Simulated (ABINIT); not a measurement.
# How slowly RPA converges: RbPbCl3 (Pm-3m)

Wanted: RPA correlation energy of RbPbCl3 (Pm-3m), with cost.

Calculated with ABINIT 10.8.3; LDA and many-body steps on it, plane waves.

### 1. The starting structure

Symmetry: Pm-3m, No. 221, cubic system. The conventional cell has a = 5.723 Å, b = 5.723 Å, c = 5.723 Å, α = 90.00°, β = 90.00°, γ = 90.00°. Rb has 12 Cl at 4.05 Å nearest. Nearest to Pb lie 6 Cl at 2.86 Å. Cl has 2 Pb at 2.86 Å and 4 Rb at 4.05 Å nearest. Farther neighbours and most contacts between anions are not listed.

The cell and positions are those that the Materials Project relaxed with its own functionals (PBE, PBE+U or r2SCAN), kept fixed. Spin-orbit coupling is left out unless a step names it.

### 2. Empty states on the mesh, 2×2×2 mesh, 639 bands

This step: ABINIT 10.8.3; DFT, LDA, plane waves, norm-conserving pseudopotentials.

The sums over transitions need many empty states on a uniform mesh; this step solves for them.

Input file run.abi:

```
acell 3*1.0 Angstrom
rprim 
  5.723076000000 0.000000000000 0.000000000000
  0.000000000000 5.723076000000 0.000000000000
  0.000000000000 0.000000000000 5.723076000000
ntypat 3
znucl 37 82 17
natom 5
typat 1 2 3 3 3
xred 
  0.500000000000 0.500000000000 0.500000000000
  -0.000000000000 -0.000000000000 -0.000000000000
  0.500000000000 -0.000000000000 -0.000000000000
  -0.000000000000 0.500000000000 -0.000000000000
  -0.000000000000 -0.000000000000 0.500000000000
pp_dirpath "pseudos"
pseudos "Rb.upf, Pb.upf, Cl.upf"
ecut 24
ngkpt 2 2 2
nshiftk 1
shiftk 0 0 0
kptopt 1
chksymbreak 0
iscf -2
irdden 1
istwfk *1
nband 639
nbdbuf 58
tolwfr 1e-09
nstep 60
prtvol 0
indata_prefix "in"
outdata_prefix "out"
tmpdata_prefix "tmp"
```

The run is started by

```console
OMP_NUM_THREADS=1 mpirun -n 4 abinit run.abi > log
```

Numbers of over 12 decimals in the logs are rounded to 6 here.

Log:

```text
.Version 10.8.3 of ABINIT. v10.8.2 released Aug 2026.

 Symmetries : space group Pm -3 m (#221); Bravais cP (primitive cubic)
[... echo of the input left out ...]
== DATASET  1 ==================================================================
-   mpi_nproc: 4, omp_nthreads: 1 (-1 if OMP is not activated)

--- !DatasetInfo
iteration_state: {dtset: 1, }
dimensions: {natom: 5, nkpt: 4, mband: 639, nsppol: 1, nspinor: 1, nspden: 1, mpw: 7123, }
cutoff_energies: {ecut:  24.0, pawecutdg:  -1.0, }
electrons: {nelect:   4.40000000E+01, charge:   0.00000000E+00, occopt:   1.00000000E+00, tsmear:   1.00000000E-02, }

 Real(R)+Recip(G) space primitive vectors, cartesian coordinates (Bohr,Bohr^-1):
 R(1)= 10.8150462  0.0000000  0.0000000  G(1)=  0.0924638  0.0000000  0.0000000
 R(2)=  0.0000000 10.8150462  0.0000000  G(2)=  0.0000000  0.0924638  0.0000000
 R(3)=  0.0000000  0.0000000 10.8150462  G(3)=  0.0000000  0.0000000  0.0924638
 Unit cell volume ucvol=  1.2649843E+03 bohr^3
 Angles (23,13,12)=  9.00000000E+01  9.00000000E+01  9.00000000E+01 degrees

 getcut: wavevector=  0.0000  0.0000  0.0000  ngfft=  48  48  48
         ecut(hartree)=     24.000   => boxcut(ratio)=   2.01253

--- Pseudopotential description ------------------------------------------------
- Rb Generated using ONCVPSP code by D. R. Hamann
- 37.00000   9.00000  180309                  znucl, zion, pspdat
12 -1012 2 -1 2226                            pspcod,pspxc,lmax,lloc,mmax
     nproj     2     2     2
  pspatm : epsatm=   34.43095479
         --- l  ekb(1:nproj) -->
             0    9.016699   -0.508289
             1    3.217695   -0.387021
             2    1.152608   -1.054299
 pspatm: atomic psp has been read  and splines computed

- Pb Generated using ONCVPSP code by D. R. Hamann
- 82.00000  14.00000  180309                  znucl, zion, pspdat
12 -1012 2 -1 1638                            pspcod,pspxc,lmax,lloc,mmax
     nproj     2     2     2
  pspatm : epsatm=   44.14136491
         --- l  ekb(1:nproj) -->
[...]
pspatm: atomic psp has been read  and splines computed

- Cl Generated using ONCVPSP code by D. R. Hamann
- 17.00000   7.00000  180309                  znucl, zion, pspdat
12 -1012 2 -1 1016                            pspcod,pspxc,lmax,lloc,mmax
     nproj     2     2     2
  pspatm : epsatm=    8.88507506
         --- l  ekb(1:nproj) -->
[...]
pspatm: atomic psp has been read  and splines computed

--------------------------------------------------------------------------------

================================================================================
 prteigrs : about to open file out_EIG
 Non-SCF case, kpt    1 (  0.00000  0.00000  0.00000), residuals and eigenvalues=
  4.24E-10  7.27E-11  8.45E-10  4.69E-11  6.53E-11  8.19E-10  3.48E-10  5.09E-11
  9.34E-10  2.95E-11  3.83E-11  9.65E-10  4.67E-11  1.90E-11  2.46E-10  6.90E-10
  6.16E-11  7.76E-10  9.48E-10  2.99E-11  5.32E-11  9.21E-10  2.95E-11  3.13E-11
[...]
3.73E-04  4.80E-04  6.13E-04  2.64E-04  1.54E-04  5.88E-04  7.89E-04
 -9.6883E-01 -5.9658E-01 -5.9658E-01 -5.9011E-01 -5.9011E-01 -5.9011E-01
 -5.2527E-01 -4.9835E-01 -4.9835E-01 -3.8221E-01 -3.8221E-01 -3.8221E-01
 -2.3659E-01 -1.4448E-01 -1.4448E-01 -1.4448E-01 -6.9953E-02 -6.9953E-02
[...]
4.4591E+00  4.4592E+00  4.4660E+00  4.4661E+00  4.4662E+00  4.4665E+00
  4.4676E+00  4.4715E+00  4.4722E+00  4.4891E+00  4.4932E+00  4.5201E+00
[...]
prteigrs : prtvol=0 or 1, do not print more k-points.

--- !ResultsGS
iteration_state: {dtset: 1, }
comment   : Summary of ground state results
lattice_vectors:
- [ 10.8150462,   0.0000000,   0.0000000, ]
- [  0.0000000,  10.8150462,   0.0000000, ]
- [  0.0000000,   0.0000000,  10.8150462, ]
lattice_lengths: [  10.81505,   10.81505,   10.81505, ]
lattice_angles: [ 90.000,  90.000,  90.000, ] # degrees, (23, 13, 12)
lattice_volume:   1.2649843E+03
convergence: {deltae:  0.000E+00, res2:  0.000E+00, residm:  9.988E-10, diffor:  0.000E+00, }
etotal    :  -1.46816702E+02
entropy   :   0.00000000E+00
fermie    :   6.44628517E-03
cartesian_stress_tensor: null
pressure_GPa: null
xred      :
- [  5.0000E-01,   5.0000E-01,   5.0000E-01, Rb]
- [ -0.0000E+00,  -0.0000E+00,  -0.0000E+00, Pb]
- [  5.0000E-01,   0.0000E+00,   0.0000E+00, Cl]
- [  0.0000E+00,   5.0000E-01,   0.0000E+00, Cl]
- [  0.0000E+00,   0.0000E+00,   5.0000E-01, Cl]
cartesian_forces: null
force_length_stats: {min: null, max: null, mean: null, }

 Integrated electronic density in atomic spheres:
 ------------------------------------------------
 Atom  Sphere_radius  Integrated_density
[...]
================================================================================

 ----iterations are completed or convergence reached----

 Mean square residual over all n,k,spin=   27.377E-11; max=  99.880E-11
 reduced coordinates (array xred) for    5 atoms
[...]
0.000000000000      0.500000000000      0.000000000000
       0.000000000000      0.000000000000      0.500000000000

 cartesian coordinates (angstrom) at end:
    1      2.861538     2.861538     2.861538
    2     -0.000000    -0.000000    -0.000000
    3      2.861538     0.000000     0.000000
    4      0.000000     2.861538     0.000000
    5      0.000000     0.000000     2.861538
 length scales=  1.889726125908  1.889726125908  1.889726125908 bohr
              =  1.000000000000  1.000000000000  1.000000000000 angstroms
 prteigrs : about to open file out_EIG
 Eigenvalues (hartree) for nkpt=   4  k points:
 kpt#   1, nband=639, wtk=  0.12500, kpt=  0.0000  0.0000  0.0000 (reduced coord)
[...]
4.34112    4.36025    4.41296    4.41297    4.41301    4.43997    4.44000    4.44010
   4.45910    4.45923    4.46597    4.46605    4.46625    4.46647    4.46759    4.47148
   4.47218    4.48908    4.49320    4.52012    4.52053    4.52235    4.52912
 prteigrs : prtvol=0 or 1, do not print more k-points.

== END DATASET(S) ==============================================================
================================================================================

 -outvars: echo values of variables after computation  --------
            nband         639
             nkpt           4
          spgroup         221
 [... the other variables as echoed above ...]

 Calculation completed.
```

Elapsed: 8.2 min, on 4 MPI ranks of Arm Neoverse V2, shared host; peak memory 0.73 GiB.

This step gave:

```
gap                                                           : 2.013 eV
k of the valence top                                          : 0.5, 0.5, 0.5
k of the conduction bottom                                    : 0.5, 0.5, 0.5
least direct gap                                              : 2.013 eV
k points computed                                             : 4
lowest point of the top converged band, above the valence top : 114.0897 eV
```

On this mesh the gap is 2.013 eV.

The density comes from a self-consistent run that is not shown.

### 3. RPA energy: 2×2×2 mesh, 113 bands, screening to 43.5 eV

The RPA dielectric matrix is built and inverted for each q.

This step: RPA screening on LDA, plane waves, norm-conserving pseudopotentials.

run.abi: that of step 2 with these lines changed.

```diff
@@ -23,10 +23,15 @@
 chksymbreak 0
-iscf -2
-irdden 1
 istwfk *1
-nband 639
-nbdbuf 58
-tolwfr 1e-09
-nstep 60
-prtvol 0
+occopt 1
+irdwfk 1
+optdriver 3
+nband 113
+ecuteps 1.6
+inclvkb 2
+awtr 1
+symchi 1
+gwcalctyp 1
+nfreqre 0
+nfreqim 8
+gwrpacorr 1
 indata_prefix "in"
```

Log:

```text
.Version 10.8.3 of ABINIT. v10.8.2 released Aug 2026.

 Symmetries : space group Pm -3 m (#221); Bravais cP (primitive cubic)
[... echo of the input left out ...]
== DATASET  1 ==================================================================
-   mpi_nproc: 4, omp_nthreads: 1 (-1 if OMP is not activated)

--- !DatasetInfo
iteration_state: {dtset: 1, }
dimensions: {natom: 5, nkpt: 4, mband: 113, nsppol: 1, nspinor: 1, nspden: 1, mpw: 7123, }
cutoff_energies: {ecut:  24.0, pawecutdg:  -1.0, }
electrons: {nelect:   4.40000000E+01, charge:   0.00000000E+00, occopt:   1.00000000E+00, tsmear:   1.00000000E-02, }

 SCREENING: Calculation of the susceptibility and dielectric matrices

 Based on a program developped by R.W. Godby, V. Olevano, G. Onida, and L. Reining.
 Incorporated in ABINIT by V. Olevano, G.-M. Rignanese, and M. Torrent.
.Using double precision arithmetic ; gwpc =  8

[... cell and pseudopotentials left out ...]
--------------------------------------------------------------------------------

 ==== K-mesh for the wavefunctions ====
 Number of points in the irreducible wedge :     4
[... list of points left out ...]
 Together with 48 symmetry operations and time-reversal symmetry
 yields     8 points in the full Brillouin Zone.

 ==== Q-mesh for the screening function ====
 Number of points in the irreducible wedge :     4
[... list of points left out ...]
 Together with 48 symmetry operations and time-reversal symmetry
 yields     8 points in the full Brillouin Zone.

 setmesh: FFT mesh size selected  =    30x   30x   30
          total number of points  =        27000

 vcoul_init : cutoff-mode = AUXILIARY_FUNCTION
 q-points for optical limit:   1
     1)      0.000010    0.000020    0.000030

- screening: taking advantage of time-reversal symmetry
- Maximum band index for partially occupied states nbvw = 22
- Remaining bands to be divided among processors   nbcw = 91
- Number of bands treated by each node ~22

 Number of electrons calculated from density =   44.0000; Expected =   44.0000
 average of density, n =  0.034783
 r_s =    1.9004
 omega_plasma =   17.9903 [eV]

 calculating chi0 at frequencies [eV] :
  1    0.000000E+00    0.000000E+00
  2    0.000000E+00    1.343289E+03
  3    0.000000E+00    2.404413E+02
[...]
8    0.000000E+00    3.079585E+00
  9    0.000000E+00    5.512287E-01

--------------------------------------------------------------------------------
  q-point number  1        q = ( 0.000000, 0.000000, 0.000000) [r.l.u.]
--------------------------------------------------------------------------------
[... chi0 elements left out ...]
  [... further frequencies ...]

 For q-point:  0.000010 0.000020 0.000030
  dielectric constant =   6.8394
  dielectric constant without local fields =   7.6486

  Average fulfillment of the sum rule on Im[epsilon] for q-point    1 :     62.62  [%]
[... wings left out ...]
  q-point number  2        q = ( 0.500000, 0.000000, 0.000000) [r.l.u.]
--------------------------------------------------------------------------------
[... chi0 elements left out ...]
  [... further frequencies ...]

  Average fulfillment of the sum rule on Im[epsilon] for q-point    2 :     70.87  [%]

 [... 2 further q-points ...]
```

Run time: 19 s. Hardware: 4 MPI ranks; peak memory 0.87 GiB.

Numbers from this step:

```
ε∞ with local fields, on this mesh, along the program's q direction : 6.839
the same without local fields                                       : 7.649
plasma frequency                                                    : 17.99 eV
plane waves in the screening matrix                                 : 123
RPA correlation energy                                              : -23.14 eV
```

Local fields lower ε∞ by 11 %. On a Γ-centred mesh this coarse the value itself is usually too large, while a short band sum pulls it down.

### 4. RPA energy: 2×2×2 mesh, 219 bands, screening to 70.7 eV

run.abi: that of step 3 with these lines changed.

```diff
@@ -27,4 +27,4 @@
 optdriver 3
-nband 113
-ecuteps 1.6
+nband 219
+ecuteps 2.6
 inclvkb 2
```

Log:

```text
.Version 10.8.3 of ABINIT. v10.8.2 released Aug 2026.

 Symmetries : space group Pm -3 m (#221); Bravais cP (primitive cubic)
[... echo of the input left out ...]
== DATASET  1 ==================================================================
-   mpi_nproc: 4, omp_nthreads: 1 (-1 if OMP is not activated)

--- !DatasetInfo
iteration_state: {dtset: 1, }
dimensions: {natom: 5, nkpt: 4, mband: 219, nsppol: 1, nspinor: 1, nspden: 1, mpw: 7123, }
cutoff_energies: {ecut:  24.0, pawecutdg:  -1.0, }
electrons: {nelect:   4.40000000E+01, charge:   0.00000000E+00, occopt:   1.00000000E+00, tsmear:   1.00000000E-02, }

 SCREENING: Calculation of the susceptibility and dielectric matrices

 Based on a program developped by R.W. Godby, V. Olevano, G. Onida, and L. Reining.
 Incorporated in ABINIT by V. Olevano, G.-M. Rignanese, and M. Torrent.
.Using double precision arithmetic ; gwpc =  8

[... cell and pseudopotentials left out ...]
--------------------------------------------------------------------------------

 ==== K-mesh for the wavefunctions ====
 Number of points in the irreducible wedge :     4
[...]
- Number of bands treated by each node ~49

 Number of electrons calculated from density =   44.0000; Expected =   44.0000
 average of density, n =  0.034783
 r_s =    1.9004
 omega_plasma =   17.9903 [eV]

 calculating chi0 at frequencies [eV] :
  1    0.000000E+00    0.000000E+00
  2    0.000000E+00    1.343289E+03
  3    0.000000E+00    2.404413E+02
[...]
8    0.000000E+00    3.079585E+00
  9    0.000000E+00    5.512287E-01

--------------------------------------------------------------------------------
  q-point number  1        q = ( 0.000000, 0.000000, 0.000000) [r.l.u.]
--------------------------------------------------------------------------------
[... chi0 elements left out ...]
  [... further frequencies ...]

 For q-point:  0.000010 0.000020 0.000030
  dielectric constant =   6.7351
  dielectric constant without local fields =   7.6640

  Average fulfillment of the sum rule on Im[epsilon] for q-point    1 :     81.08  [%]
[... wings left out ...]
  q-point number  2        q = ( 0.500000, 0.000000, 0.000000) [r.l.u.]
--------------------------------------------------------------------------------
[... chi0 elements left out ...]
  [... further frequencies ...]

  Average fulfillment of the sum rule on Im[epsilon] for q-point    2 :     87.95  [%]

 [... 2 further q-points ...]
```

The job ended after 48 s (4 MPI ranks; peak memory 1.2 GiB; 3.2 min of CPU time).

This step gave:

```
ε∞ with local fields, on this mesh, along the program's q direction : 6.735
the same without local fields                                       : 7.664
plasma frequency                                                    : 17.99 eV
plane waves in the screening matrix                                 : 251
RPA correlation energy                                              : -36.21 eV
```

[end of part 1 of 2]

[Paths, hosts, dates, memory and timing lines, banners, echoed tables and standing remarks are left out of the program output.]

[Logs are printed without paths, hosts, clocks, repeated set-up lines and the standing remarks that a program may print on its own settings, such as how far it seeks lower states.]

[Runs of the session that timed out or met a known fault of the program may be left out.]

[Hosts, paths, dates, database ids (printed as entryN), source tags and the programs' standing remarks are cut or masked in the printed files.]

[G0W0 gaps are taken among the corrected bands and points alone; a level outside them can change the order at an edge.]

[Where the unnamed code stands beside ABINIT at settings called matched, ABINIT's density can come from a denser mesh and the files from another edition; pairs whose starting gaps differed by over 0.03 eV were left out, so agreement reads better than it is.]
